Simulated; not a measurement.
# F_i (4-fold void) (+1) in a 48-atom cell of ScF3 (Pm-3m)

Wanted: the geometry of F_i (4-fold void) at charge +1 in ScF3 (Pm-3m), and the states that it brings. We take a cell of 48 host atoms with 1 F put in.

Program: an electronic-structure code. Level of theory: plane-wave PAW DFT, PBEsol; relaxation and single points of a defect supercell at fixed charge in a uniform background. Results are calculated unless marked as measured.

### 1. The starting structure

The cell holds 49 atoms: 12 Sc and 37 F. Cell: a = 8.990 Å, b = 8.990 Å, c = 11.372 Å, α = 71.6°, β = 71.6°, γ = 66.4°. It derives from ScF3 (space group Pm-3m). Nearest the centre at fractional (0.251, 0.749, 0.375): F49 at 0.00 Å, F20 at 2.00 Å, F11 at 2.00 Å, F9 at 2.02 Å, F21 at 2.02 Å, Sc5 at 2.83 Å, Sc3 at 2.84 Å, Sc6 at 2.84 Å. The cell carries charge +1.

Structure file:

```xyz
49
Lattice="-2.8429 4.9241 6.9636 5.6859 0.0000 6.9636 5.6859 9.8483 0.0000" Properties=species:S:1:pos:R:3 pbc="T T T"
Sc    0.0000    0.0000    0.0000
Sc    2.8429    1.6414    2.3212
Sc    5.6859    3.2828    4.6424
Sc    0.0000    3.2828    4.6424
Sc    2.8429    4.9241    6.9636
Sc    5.6859    6.5655    9.2847
F     1.4215    0.8207    1.1606
F     4.2644    2.4621    3.4818
F     7.1074    4.1034    5.8030
F     1.4215    4.1034    5.8030
F     4.2644    5.7448    8.1241
F     4.2644    2.4621   10.4453
F     0.0000    4.9241    3.4818
F     2.8430    6.5655    5.8030
F     2.8430    3.2828    8.1241
F     0.0000    8.2069    8.1241
F     0.0000    4.9241   10.4453
F     2.8430    6.5655   12.7665
F     1.4215    2.4621    3.4818
F     4.2644    4.1034    5.8030
F     7.1074    5.7448    8.1241
F    -1.4215    4.1034    5.8030
F     1.4215    5.7448    8.1241
F     4.2644    7.3862   10.4453
Sc    2.8429    4.9241    0.0000
Sc    5.6859    6.5655    2.3212
Sc    8.5288    8.2069    4.6424
Sc    2.8429    8.2069    4.6424
Sc    5.6859    9.8483    6.9636
Sc    8.5288   11.4896    9.2847
F     4.2644    5.7448    1.1606
F     7.1074    7.3862    3.4818
F     9.9503    9.0276    5.8030
F     4.2644    9.0276    5.8030
F     7.1074   10.6690    8.1241
F     7.1074    7.3862   10.4453
F     2.8430    9.8483    3.4818
F     5.6859   11.4896    5.8030
F     5.6859    8.2069    8.1241
F     2.8430   13.1310    8.1241
F     2.8430    9.8483   10.4453
F     5.6859   11.4896   12.7665
F     4.2644    7.3862    3.4818
F     7.1074    9.0276    5.8030
F     9.9503   10.6689    8.1241
F     1.4215    9.0276    5.8030
F     4.2644   10.6689    8.1241
F     7.1074   12.3103   10.4453
F     5.6749    4.9241    6.9636
```

Screening for the image-charge correction: ε∞ = 2.25, ε0 = 8.33, computed on the host (DFPT, PBEsol).

The cell's shortest repeat is 9.0 Å.

### 2. Relaxing the atoms, PBEsol

Each atom starts 0.05 Å or so off its site in a random direction. Forces are taken at the zone centre alone. The cell holds 1 electron fewer than the neutral one, with a uniform background that keeps it neutral on the whole.

A first try with fixed occupations did not converge (100 cycles in all, 20 s). This run has a Fermi–Dirac width of 0.01 eV.

File qp1.relax_smeared/input.yaml:

```yaml
crystal:
  lattice:
    - [-2.84294526, 4.92412568, 6.96355379]
    - [5.68589051, 5.0e-08, 6.96355382]
    - [2.84294526, 4.92412563, -4.0e-08]
  atoms:
    - { symbol: Sc, position: [0.0, 0.0, 0.0] }
    - { symbol: Sc, position: [0.0, 0.33333333, 0.33333333] }
    - { symbol: Sc, position: [0.0, 0.66666667, 0.66666667] }
    - { symbol: Sc, position: [0.5, 0.16666667, 0.16666667] }
    - { symbol: Sc, position: [0.5, 0.5, 0.5] }
    - { symbol: Sc, position: [0.5, 0.83333333, 0.83333333] }
    - { symbol: F, position: [1.13e-06, 0.16666553, 0.1666678] }
    - { symbol: F, position: [1.13e-06, 0.49999887, 0.50000113] }
    - { symbol: F, position: [1.13e-06, 0.8333322, 0.83333447] }
    - { symbol: F, position: [0.50000113, 0.3333322, 0.33333447] }
    - { symbol: F, position: [0.50000113, 0.66666553, 0.6666678] }
    - { symbol: F, position: [0.50000113, 0.99999887, 1.13e-06] }
    - { symbol: F, position: [0.49999887, 1.13e-06, 0.50000113] }
    - { symbol: F, position: [0.49999887, 0.33333447, 0.83333447] }
    - { symbol: F, position: [0.49999887, 0.6666678, 0.1666678] }
    - { symbol: F, position: [0.99999887, 0.1666678, 0.6666678] }
    - { symbol: F, position: [0.99999887, 0.50000113, 1.13e-06] }
    - { symbol: F, position: [0.99999887, 0.83333447, 0.33333447] }
    - { symbol: F, position: [0.25, 0.25, 0.24999773] }
    - { symbol: F, position: [0.25, 0.58333333, 0.58333107] }
    - { symbol: F, position: [0.25, 0.91666667, 0.9166644] }
    - { symbol: F, position: [0.75, 0.08333333, 0.08333107] }
    - { symbol: F, position: [0.75, 0.41666667, 0.4166644] }
    - { symbol: F, position: [0.75, 0.75, 0.74999773] }
  supercell: [1, 1, 2]
  defects:
    - { interstitial: { symbol: F, position: [0.250965, 0.749035, 0.374517] } }
total_charge: 1
basis:
  ecutwfc: 420
  xc_grid: 2
hamiltonian:
  xc: pbesol
kpoints:
  mp_grid: { grid: [1, 1, 1] }
scf:
  occupations: { method: fermi_dirac, width: 0.01 }
  max_iter: 100
output:
  forces: true
  charged_corrections: { epsilon: 2.25, static_epsilon: 8.33 }
relax:
  f_tol: 0.02
  max_steps: 80
  random_displacement: { amplitude: 0.05, seed: 3556 }
checkpoint:
  write: "../qp1.relax_smeared.run"
  compress: false
  write_wavefunctions: true
  write_every: 100000
```

Run with:

```
$ dft run input.yaml --threads 4 --pin off --max-ram 6594MiB --backend cpu --events-out ev --progress --plain --runs-dir out
```

Numbers of over 12 decimals in the logs are rounded to 6 here.

The log of the run:

```text
[... repeated set-up lines and file paths are left out, and long positions are rounded to six places ...]
Engine: dft, aarch64-unknown-linux-gnu
Pseudopotentials: kind: paw
Pseudopotential: Sc, paw, valence charge 11, recommended cutoff 420 eV (normal), Sc.paw
Pseudopotential: F, paw, valence charge 7, recommended cutoff 420 eV (normal), F.paw
Functional definition: PBEsol
  exchange = pbesol_x
  correlation = pbesol_c
Crystal: 49 atoms, lattice volume = 779.863 Å³
Basis set: ecut = 420 eV, 15171 PW (Γ), exchange–correlation on 128×128×160 points (8 copies of the dense FFT grid, shifted against one another)
Bands: 244, of which v1, the nominal top of the filled ones, is band 195 counted from 1 (194 counted from 0)
Symmetry: 1 space group operations
k-points: 1
Non-local potential: Sc, projectors of the file, l = 0: 3, l = 1: 2, l = 2: 3, l = 3: 1
Non-local potential: F, projectors of the file, l = 0: 2, l = 1: 2, l = 2: 1
PAW form: soft (Blöchl's): semilocal exchange-correlation on the pseudo side does not see the compensation charge
PAW frozen core: Sc, regenerated for the run's functional, and the local potential with it (the file was generated under x = pbe(κ = 0.804, μ = 0.219515), c = pbe(β = 0.066725))
PAW frozen core: F, regenerated for the run's functional, and the local potential with it (the file was generated under x = pbe(κ = 0.804, μ = 0.219515), c = pbe(β = 0.066725))
PAW one-centre angular grid: Sc, 590 points (default); XC on 64 Gauss nodes
PAW one-centre angular grid: F, 110 points (default); XC on 64 Gauss nodes
Initial density: superposition of atomic densities (neutral atoms scaled as one to the charged cell's electrons: chi_scale 0, normalization atom), corrected by the library's trained network
Initial wavefunctions: pseudopotential atomic-orbital guess
Functional: x = pbesol(κ = 0.804, μ = 0.123457), c = pbesol(β = 0.046)
SCF iter   1: F=—  HF=-55039.153771 eV  |F-HF|=—  |Δ(HF+E_count)|=         —  Δρ=3.27e-2  dr2=8.18e0  ethr=1.77e-3  ⟨swp⟩=5.0  Hψ=849  notcnv=0  defer=9
preconditioner: auto → LDOS  [insulator: Δε(μ)=0.041 eV  Ē_g=16.786 eV  σ=0.010 eV  W_gap=0.77  n_scr=198 (ndim 8)  ℏωp=25.4 eV  f_vac=0.289  D(μ)=40.99/eV (n_scr^D=388)  ε∞_Penn≈3.3  β→1.0]
SCF iter   2: F=—  HF=-55039.093374 eV  |F-HF|=—  |Δ(HF+E_count)|=   6.04e-2  Δρ=6.05e-2  dr2=1.20e1  ethr=1.77e-3  ⟨swp⟩=2.0  Hψ=413  notcnv=0  defer=42
SCF iter   3: F=—  HF=-55038.024646 eV  |F-HF|=—  |Δ(HF+E_count)|=    1.07e0  Δρ=4.97e-2  dr2=2.55e1  ethr=1.77e-3  ⟨swp⟩=2.0  Hψ=435  notcnv=0  defer=42
SCF iter   4: F=—  HF=-55038.298615 eV  |F-HF|=—  |Δ(HF+E_count)|=   2.74e-1  Δρ=4.14e-2  dr2=7.12e0  ethr=1.77e-3  ⟨swp⟩=2.0  Hψ=400  notcnv=0  defer=41
SCF iter   5: F=—  HF=-55037.989495 eV  |F-HF|=—  |Δ(HF+E_count)|=   3.09e-1  Δρ=2.64e-2  dr2=4.36e0  ethr=1.77e-3  ⟨swp⟩=2.0  Hψ=282  notcnv=0  defer=41
SCF iter   6: F=—  HF=-55037.727768 eV  |F-HF|=—  |Δ(HF+E_count)|=   2.62e-1  Δρ=3.63e-2  dr2=5.39e0  ethr=1.12e-3  ⟨swp⟩=2.0  Hψ=210  notcnv=0  defer=41
SCF iter   7: F=—  HF=-55037.504123 eV  |F-HF|=—  |Δ(HF+E_count)|=   2.24e-1  Δρ=2.75e-2  dr2=3.73e0  ethr=1.12e-3  ⟨swp⟩=1.0  Hψ=281  notcnv=0  defer=41
SCF iter   8: F=—  HF=-55037.299509 eV  |F-HF|=—  |Δ(HF+E_count)|=   2.05e-1  Δρ=2.69e-2  dr2=2.48e0  ethr=9.55e-4  ⟨swp⟩=2.0  Hψ=282  notcnv=0  defer=41
SCF iter   9: F=—  HF=-55037.460836 eV  |F-HF|=—  |Δ(HF+E_count)|=   1.61e-1  Δρ=4.22e-2  dr2=1.92e1  ethr=6.35e-4  ⟨swp⟩=3.0  Hψ=211  notcnv=0  defer=41  recentre
SCF iter  10: F=—  HF=-55037.247518 eV  |F-HF|=—  |Δ(HF+E_count)|=   2.13e-1  Δρ=2.60e-2  dr2=2.56e0  ethr=6.35e-4  ⟨swp⟩=2.0  Hψ=282  notcnv=0  defer=41
SCF iter  11: F=—  HF=-55037.168765 eV  |F-HF|=—  |Δ(HF+E_count)|=   7.88e-2  Δρ=1.46e-2  dr2=9.51e-1  ethr=6.35e-4  ⟨swp⟩=1.0  Hψ=203  notcnv=0  defer=41
SCF iter  12: F=—  HF=-55037.240315 eV  |F-HF|=—  |Δ(HF+E_count)|=   7.16e-2  Δρ=3.06e-2  dr2=3.98e0  ethr=2.44e-4  ⟨swp⟩=2.0  Hψ=204  notcnv=0  defer=41  recentre
SCF iter  13: F=—  HF=-55037.503300 eV  |F-HF|=—  |Δ(HF+E_count)|=   2.63e-1  Δρ=3.88e-2  dr2=1.82e1  ethr=2.44e-4  ⟨swp⟩=2.0  Hψ=282  notcnv=0  defer=42
SCF iter  14: F=—  HF=-55037.154500 eV  |F-HF|=—  |Δ(HF+E_count)|=   3.49e-1  Δρ=6.22e-3  dr2=3.42e-1  ethr=2.44e-4  ⟨swp⟩=2.0  Hψ=207  notcnv=0  defer=42
SCF iter  15: F=—  HF=-55037.172873 eV  |F-HF|=—  |Δ(HF+E_count)|=   1.84e-2  Δρ=6.96e-3  dr2=3.11e-1  ethr=8.76e-5  ⟨swp⟩=2.0  Hψ=282  notcnv=0  defer=41
SCF iter  16: F=—  HF=-55037.161268 eV  |F-HF|=—  |Δ(HF+E_count)|=   1.16e-2  Δρ=8.04e-3  dr2=3.58e-1  ethr=7.98e-5  ⟨swp⟩=1.0  Hψ=203  notcnv=0  defer=41
SCF iter  17: F=—  HF=-55037.166021 eV  |F-HF|=—  |Δ(HF+E_count)|=   4.75e-3  Δρ=1.54e-2  dr2=9.27e-1  ethr=7.98e-5  ⟨swp⟩=1.0  Hψ=203  notcnv=0  defer=41  recentre
SCF iter  18: F=—  HF=-55037.155218 eV  |F-HF|=—  |Δ(HF+E_count)|=   1.08e-2  Δρ=7.91e-3  dr2=3.06e-1  ethr=7.98e-5  ⟨swp⟩=1.0  Hψ=203  notcnv=0  defer=41
SCF iter  19: F=—  HF=-55037.150613 eV  |F-HF|=—  |Δ(HF+E_count)|=   4.61e-3  Δρ=1.82e-3  dr2=1.48e-2  ethr=7.84e-5  ⟨swp⟩=1.0  Hψ=203  notcnv=0  defer=41
SCF iter  20: F=—  HF=-55037.150474 eV  |F-HF|=—  |Δ(HF+E_count)|=   1.39e-4  Δρ=1.33e-3  dr2=1.39e-2  ethr=3.78e-6  ⟨swp⟩=2.0  Hψ=204  notcnv=0  defer=41
SCF iter  21: F=—  HF=-55037.150756 eV  |F-HF|=—  |Δ(HF+E_count)|=   2.82e-4  Δρ=2.42e-3  dr2=5.77e-2  ethr=3.56e-6  ⟨swp⟩=1.0  Hψ=203  notcnv=0  defer=41  recentre
SCF iter  22: F=—  HF=-55037.149972 eV  |F-HF|=—  |Δ(HF+E_count)|=   7.84e-4  Δρ=6.36e-4  dr2=4.41e-3  ethr=3.56e-6  ⟨swp⟩=1.0  Hψ=203  notcnv=0  defer=41
SCF iter  23: F=—  HF=-55037.150236 eV  |F-HF|=—  |Δ(HF+E_count)|=   2.64e-4  Δρ=4.80e-4  dr2=2.48e-3  ethr=1.13e-6  ⟨swp⟩=1.0  Hψ=281  notcnv=0  defer=41
SCF iter  24: F=—  HF=-55037.150199 eV  |F-HF|=—  |Δ(HF+E_count)|=   3.65e-5  Δρ=3.18e-4  dr2=9.47e-4  ethr=6.35e-7  ⟨swp⟩=1.0  Hψ=202  notcnv=0  defer=41
SCF iter  25: F=—  HF=-55037.150185 eV  |F-HF|=—  |Δ(HF+E_count)|=   1.48e-5  Δρ=1.03e-4  dr2=8.26e-5  ethr=2.43e-7  ⟨swp⟩=1.0  Hψ=202  notcnv=0  defer=41
SCF iter  26: F=—  HF=-55037.150183 eV  |F-HF|=—  |Δ(HF+E_count)|=   1.29e-6  Δρ=6.23e-5  dr2=2.08e-5  ethr=2.12e-8  ⟨swp⟩=1.0  Hψ=202  notcnv=0  defer=41
SCF iter  27: F=—  HF=-55037.150184 eV  |F-HF|=—  |Δ(HF+E_count)|=   1.06e-6  Δρ=2.05e-4  dr2=1.63e-4  ethr=5.33e-9  ⟨swp⟩=1.0  Hψ=202  notcnv=0  defer=41  recentre
SCF iter  28: F=—  HF=-55037.150183 eV  |F-HF|=—  |Δ(HF+E_count)|=   1.09e-6  Δρ=5.65e-5  dr2=1.54e-5  ethr=5.33e-9  ⟨swp⟩=1.0  Hψ=202  notcnv=0  defer=41
SCF iter  29: F=-55037.150182 eV  HF=-55037.150183 eV  |F-HF|=1.44e-6  |Δ(HF+E_count)|=   7.29e-8  Δρ=1.48e-5  dr2=1.64e-6  ethr=2.56e-9  ⟨swp⟩=3.0  Hψ=550  notcnv=0
SCF 1 converged in 29 iterations: F = -55037.150182 eV  dr2 = 1.64e-6
  greatest PAW one-centre occupation: 0.998 electrons in one spin orbital (limit 2), on the Sc atom at site 5 (counted from 0), in its partial waves of l = 0
relax step   1: F+E_penalty+E_count = -55037.15018175 eV  Δ(F+E_penalty+E_count) = +0.000e0 eV  max|allowed force component| = 1.484e0 eV/Å  Δτ_max = 0.0000 Å  (29 SCF iters, dr2 threshold 1.00e-5 eV, accepted)
[... the SCF cycles and remarks between the steps are left out from here to the last step ...]
relax step   2: F+E_penalty+E_count = -55037.83932149 eV  Δ(F+E_penalty+E_count) = -6.891e-1 eV  max|allowed force component| = 8.900e-1 eV/Å  Δτ_max = 0.0977 Å  (14 SCF iters, dr2 threshold 1.00e-4 eV, accepted)
relax step   3: F+E_penalty+E_count = -55038.20441197 eV  Δ(F+E_penalty+E_count) = -3.651e-1 eV  max|allowed force component| = 3.225e-1 eV/Å  Δτ_max = 0.2000 Å  (19 SCF iters, dr2 threshold 4.95e-5 eV, accepted)
relax step   4: F+E_penalty+E_count = -55038.30775014 eV  Δ(F+E_penalty+E_count) = -1.033e-1 eV  max|allowed force component| = 5.908e-1 eV/Å  Δτ_max = 0.0950 Å  (15 SCF iters, dr2 threshold 1.37e-5 eV, accepted)
relax step   5: F+E_penalty+E_count = -55038.64110948 eV  Δ(F+E_penalty+E_count) = -3.334e-1 eV  max|allowed force component| = 8.255e-1 eV/Å  Δτ_max = 0.1943 Å  (9 SCF iters, dr2 threshold 4.58e-5 eV, accepted)
relax step   6: F+E_penalty+E_count = -55038.64895762 eV  Δ(F+E_penalty+E_count) = -7.848e-3 eV  max|allowed force component| = 1.244e0 eV/Å  Δτ_max = 0.1934 Å  (7 SCF iters, dr2 threshold 1.00e-4 eV, accepted)
relax step   7: F+E_penalty+E_count = -55038.86994612 eV  Δ(F+E_penalty+E_count) = -2.210e-1 eV  max|allowed force component| = 3.448e-1 eV/Å  Δτ_max = 0.1428 Å  (7 SCF iters, dr2 threshold 1.00e-4 eV, accepted)
relax step   8: F+E_penalty+E_count = -55038.82262605 eV  Δ(F+E_penalty+E_count) = +4.732e-2 eV  max|allowed force component| = 5.910e-1 eV/Å  Δτ_max = 0.1295 Å  (8 SCF iters, dr2 threshold 9.13e-6 eV, rejected (line search))
relax step   9: F+E_penalty+E_count = -55038.90307161 eV  Δ(F+E_penalty+E_count) = -3.313e-2 eV  max|allowed force component| = 9.567e-2 eV/Å  Δτ_max = 0.0647 Å  (10 SCF iters, accepted)
relax step  10: F+E_penalty+E_count = -55038.90711611 eV  Δ(F+E_penalty+E_count) = -4.044e-3 eV  max|allowed force component| = 3.825e-2 eV/Å  Δτ_max = 0.0463 Å  (8 SCF iters, dr2 threshold 7.03e-7 eV, accepted)
SCF iter   1: F=—  HF=-55038.908665 eV  |F-HF|=—  |Δ(HF+E_count)|=         —  Δρ=3.90e-3  dr2=1.92e-2  ethr=7.65e-5  ⟨swp⟩=6.0  Hψ=593  notcnv=0  defer=19
SCF iter   2: F=—  HF=-55038.907477 eV  |F-HF|=—  |Δ(HF+E_count)|=   1.19e-3  Δρ=2.12e-3  dr2=8.58e-3  ethr=4.92e-6  ⟨swp⟩=3.0  Hψ=434  notcnv=0  defer=44
SCF iter   3: F=—  HF=-55038.908847 eV  |F-HF|=—  |Δ(HF+E_count)|=   1.37e-3  Δρ=1.67e-3  dr2=1.56e-2  ethr=2.20e-6  ⟨swp⟩=2.0  Hψ=349  notcnv=0  defer=44
SCF iter   4: F=—  HF=-55038.907091 eV  |F-HF|=—  |Δ(HF+E_count)|=   1.76e-3  Δρ=2.21e-4  dr2=1.06e-4  ethr=2.20e-6  ⟨swp⟩=2.0  Hψ=348  notcnv=0  defer=44
SCF iter   5: F=—  HF=-55038.907091 eV  |F-HF|=—  |Δ(HF+E_count)|=   6.79e-7  Δρ=4.13e-5  dr2=9.52e-6  ethr=2.71e-8  ⟨swp⟩=2.0  Hψ=311  notcnv=0  defer=44
SCF iter   6: F=—  HF=-55038.908368 eV  |F-HF|=—  |Δ(HF+E_count)|=   1.28e-3  Δρ=2.36e-5  dr2=3.00e-6  ethr=2.44e-9  ⟨swp⟩=2.0  Hψ=395  notcnv=0  defer=44
SCF iter   7: F=—  HF=-55038.908369 eV  |F-HF|=—  |Δ(HF+E_count)|=   1.79e-7  Δρ=9.44e-6  dr2=6.17e-7  ethr=7.69e-10  ⟨swp⟩=2.0  Hψ=342  notcnv=0  defer=44
SCF iter   8: F=—  HF=-55038.908369 eV  |F-HF|=—  |Δ(HF+E_count)|=   1.95e-7  Δρ=4.73e-6  dr2=1.55e-7  ethr=1.58e-10  ⟨swp⟩=2.0  Hψ=347  notcnv=0  defer=44
SCF iter   9: F=-55038.908369 eV  HF=-55038.908369 eV  |F-HF|=1.01e-8  |Δ(HF+E_count)|=   4.43e-8  Δρ=1.08e-6  dr2=1.13e-8  ethr=2.56e-11  ⟨swp⟩=3.0  Hψ=626  notcnv=0
SCF 11 converged in 9 iterations: F = -55038.908369 eV  dr2 = 1.13e-8
relax step  11: F+E_penalty+E_count = -55038.90836890 eV  Δ(F+E_penalty+E_count) = -1.253e-3 eV  max|allowed force component| = 1.982e-2 eV/Å  Δτ_max = 0.0238 Å  (9 SCF iters, accepted)
NSCF: frozen V_eff on 1 k-points
the band table was solved once a step of the walk had ended and its energy, with any forces and stress, was formed, with the checks that follow a solve (906 applications of the Hamiltonian). They found nothing against the state; [...]
SCF converged after 9 iterations
Free energy (F): -55038.908369 eV
Harris-Foulkes:  -55038.908369 eV  (|F-HF|=1.01e-8)
Internal energy: -55038.908369 eV  (E = F + TS)
E sigma→0 (E₀):  -55038.908369 eV
Fermi energy:    0.414940 eV
--- Per-component energies (eV) ---
  E_band       = -4737.324513
  E_kinetic    = 10750.727787
  E_local      = -40885.930097  (includes V_loc(G=0)·N_el)
  E_nonlocal   = 3661.896236
  E_hartree    = 15406.612763
  E_xc         = -4149.143913
  E_vxc        = -5293.403312  (∫ρ·V_xc dr)
  E_paw        = -18323.297484  (= ΣΔE_a)
  E_vpaw       = -3783.916582  (= ΣTr[D̂ρ^β])
  E_aug_tail   = 0.075960  (compensation charges beyond the density's cutoff)
  E_ewald      = -21502.968298
  E_core_change = 3.118678  (= ΣΔE_core)
  E_smearing   = -0.000000  (= −TS)
  E_closure    = 0.000000  (closes the sum)
  E_deformation_potential = 10.665996  (in the stress; not in F)
  Σ components = -55038.908369   (vs F -55038.908369, Δ=0.00e0)
--- Forces (eV/Å), atoms counted from 1 ---
  atom   1  Sc     0.00048055     0.00099955    -0.00519840
  atom   2  Sc     0.00126913    -0.00307732     0.00682293
  atom   3  Sc    -0.00680948     0.00241857     0.01050153
  [... 1 atom left out ...]
  atom   5  Sc     0.00083114    -0.00260219     0.00276688
  atom   6  Sc    -0.00253675     0.01425222     0.01573464
  [... 2 atoms left out ...]
  atom   9  F      0.00846677     0.00554667     0.00776892
  [... 1 atom left out ...]
  atom  11  F     -0.00695002    -0.00065563    -0.00302423
  [... 3 atoms left out ...]
  atom  15  F     -0.00108947     0.00375712    -0.00201185
  [... 4 atoms left out ...]
  atom  20  F     -0.00052384    -0.01146562    -0.01981803
  atom  21  F     -0.01143327    -0.00541745    -0.00571733
  [... 3 atoms left out ...]
  atom  25  Sc    -0.00074611    -0.00693718    -0.01166321
  [... 23 atoms left out ...]
  atom  49  F      0.01096679     0.00634371     0.01078704
  max |Σ_I F_I| component: 3.64e-5 eV/Å
--- Charged-cell corrections in eV (Makov–Payne, q = +1.000 e, ε = 8.330) ---
  F (periodic)     = -55038.908369  (uncorrected; the corrections below are reported, never added to it)
  E_corr1          = +0.264911  (monopole, q²α_M/2εL)
  F Makov-Payne    = -55038.643458  (F + E_corr1; no measured alignment; for a localised charge, not one spread in a band: unchecked)
  no potential alignment in this run, which stands beside a crystal: run the host's input off dft write-host-input, and read the two finished runs by dft place-levels (neither reads a slab, a wire or a sheet, whose cell leaves a vacuum)
--- Band table (eV) ---
  k-point 0: bands = ["-46.2480", "-46.2440", "-46.1218", "-46.1174", [... 236 left out ...] "8.5915", "8.6596", "8.7016", "8.7972"]
--- Relaxed structure (11 steps of the walk, 10 accepted, 0 SCFs on fresh bases) ---
  F+E_penalty+E_count = -55038.90836890 eV   max|allowed force component| = 1.982e-2 eV/Å
  atoms:
    - { symbol: Sc, position: [0.007090, 0.000332, 0.000896] }
    - { symbol: Sc, position: [0.020741, 0.328500, 0.165628] }
    - { symbol: Sc, position: [-0.012233, 0.675494, 0.338562] }
    [... 1 atom left out ...]
    - { symbol: Sc, position: [0.533254, 0.486302, 0.244619] }
    - { symbol: Sc, position: [0.505574, 0.827654, 0.414287] }
    [... 2 atoms left out ...]
    - { symbol: F, position: [-0.057416, 0.857345, 0.427528] }
    [... 1 atom left out ...]
    - { symbol: F, position: [0.551676, 0.645704, 0.325324] }
    [... 3 atoms left out ...]
    - { symbol: F, position: [0.506259, 0.662065, 0.085418] }
    [... 4 atoms left out ...]
    - { symbol: F, position: [0.258739, 0.599397, 0.295683] }
    - { symbol: F, position: [0.240391, 0.880768, 0.444465] }
    [... 3 atoms left out ...]
    - { symbol: Sc, position: [-0.028948, 0.012636, 0.506272] }
    [... 23 atoms left out ...]
    - { symbol: F, position: [0.247980, 0.739128, 0.369462] }
```

Elapsed: 50 s, on 4 threads of Arm Neoverse V2, shared host; peak memory 0.94 GiB.

Step by step:

```csv
step,energy less that of the first step (eV),largest force component (eV/Å)
1,0.0000,1.4838
2,-0.6891,0.8900
3,-1.0542,0.3225
4,-1.1576,0.5908
5,-1.4909,0.8255
6,-1.4988,1.2442
7,-1.7198,0.3448
8,-1.6724,0.5910
9,-1.7529,0.0957
10,-1.7569,0.0382
11,-1.7582,0.0198
```

Relaxation step 8 was tried and not accepted.

The atoms that moved most (Å, from the sites as typed, ahead of the random displacement, the mean shift of all atoms taken out):

```csv
atom,dx,dy,dz,length
F9,0.362,-0.183,-0.235,0.469
F21,-0.255,-0.191,-0.319,0.451
F11,-0.311,0.168,0.212,0.412
Sc5,-0.202,0.103,0.134,0.264
F23,-0.212,0.119,-0.048,0.248
F46,0.216,-0.087,0.062,0.241
Sc25,0.190,-0.088,-0.116,0.240
F20,0.090,0.075,0.171,0.207
```

The largest force component ends at 0.0198 eV/Å, within the tolerance of 0.02 eV/Å. The energy fell by 1.76 eV, counted from the randomly displaced start.

Neighbours of F49 at the end:

```csv
atom,distance (Å)
F20,1.676
F21,1.713
F11,2.445
F9,2.463
Sc3,2.764
Sc6,2.955
Sc5,2.972
Sc25,3.120
```

Among the atoms that came to bonding distance: F20–F49 1.68 Å (from 2.00); F21–F49 1.71 Å (from 2.02).

(Continued in part 2 of 2.)

[Logs are printed without paths, hosts, clocks, repeated set-up lines and the standing remarks that a program may print on its own settings, such as how far it seeks lower states.]

[Hosts, paths, dates, database ids (printed as entryN), source tags and the programs' standing remarks are cut or masked in the printed files.]

[A defect's name tells the site on which it was built; relaxed atoms can leave that site.]

[For some hosts the program warned that the k-mesh of the response run may be too coarse for force constants and the static dielectric constant; such warnings are not shown here.]
